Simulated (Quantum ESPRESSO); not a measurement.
## HfO2: monoclinic against tetragonal under pressure

Which form of HfO2 has the lower enthalpy, and does pressure change the order? Both are relaxed at the same set pressures.

Calculated with Quantum ESPRESSO 7.5, PBEsol, GBRV 1.5 ultrasoft potentials, cutoff 680 eV, Fermi–Dirac smearing 0.02 eV, k-mesh 6×6×6, no spin polarisation, no spin-orbit coupling.

The tetragonal cell takes smearing 0.02 eV and a 8×8×6 mesh.

Near zero pressure the monoclinic cell (P2_1/c, 12 atoms) is a = 5.0855 Å, b = 5.1666 Å, c = 5.2529 Å, α = 90.00°, β = 99.62°, γ = 90.00°; the tetragonal cell (P4_2/nmc, 6 atoms) is a = 3.5580 Å, b = 3.5580 Å, c = 5.1403 Å, α = 90.00°, β = 90.00°, γ = 90.00°.

```
P (GPa)  V, monoclinic (Å³)  V, tetragonal (Å³)  ΔE (meV)  ΔH = ΔE + PΔV (meV)
     −4              34.723              33.240     135.8                172.8
      5              33.059              31.787     131.6                 91.9
     10              32.100              31.135     116.8                 56.6
     15              31.226              30.558      93.4                 30.9
     20              30.426              30.039      62.7                 14.3
```

Values are for a formula unit, differences are tetragonal less monoclinic, and 1 GPa Å³ = 6.2415 meV. **Question.** Give ΔH at 0 GPa, a row left out above, and the pressure at which the two forms cross, if they do.

Least squares with ΔH = h0 + h1 P + h2 P² gives h0 = 133.3 meV, h1 = −9.27 meV/GPa and h2 = 0.165 meV/GPa². Since dH/dP = V, the slope should equal ΔV: −1.483 Å³ × 6.2415 = −9.26 meV/GPa at 0 GPa. At 0 GPa the fit gives 133.3 meV. The run itself gives 135.6 meV, so the estimate misses by 2.3 meV, more than the largest misfit of the fitted rows (0.8 meV).

ΔH keeps its sign from -4 to 20 GPa, so the monoclinic form stays lower over the range; the tetragonal form is denser and gains with pressure. This compares two forms alone, at zero temperature, without vibrations or barriers; other forms may lie lower.

Wall times in the study that this comes from, which may hold more runs than are used here (Quantum ESPRESSO's pw.x, PBEsol, HfO2, cutoff 680.3 eV), on shared hosts:

| run | atoms | k-mesh | hardware | runs | wall time |
| --- | --- | --- | --- | --- | --- |
| cell relaxation | 12 | 6×6×6 | 8 MPI ranks of Arm Neoverse V1 | 1 | 3.6 min |
| cell relaxation and bands at fixed density | 12 | 6×6×6 | 8 MPI ranks of Arm Neoverse V1 | 6 | 4.1 to 30 min each |
| cell relaxation | 6 | 8×8×6 | 8 MPI ranks of Arm Neoverse N1 | 1 | 61 s |
| cell relaxation, bands at fixed density and linear response | 6 | 8×8×6 | 8 MPI ranks of Arm Neoverse N1 | 6 | 5.5 to 8.1 min each |

[Logs are printed without paths, hosts, clocks, repeated set-up lines and the standing remarks that a program may print on its own settings, such as how far it seeks lower states.]
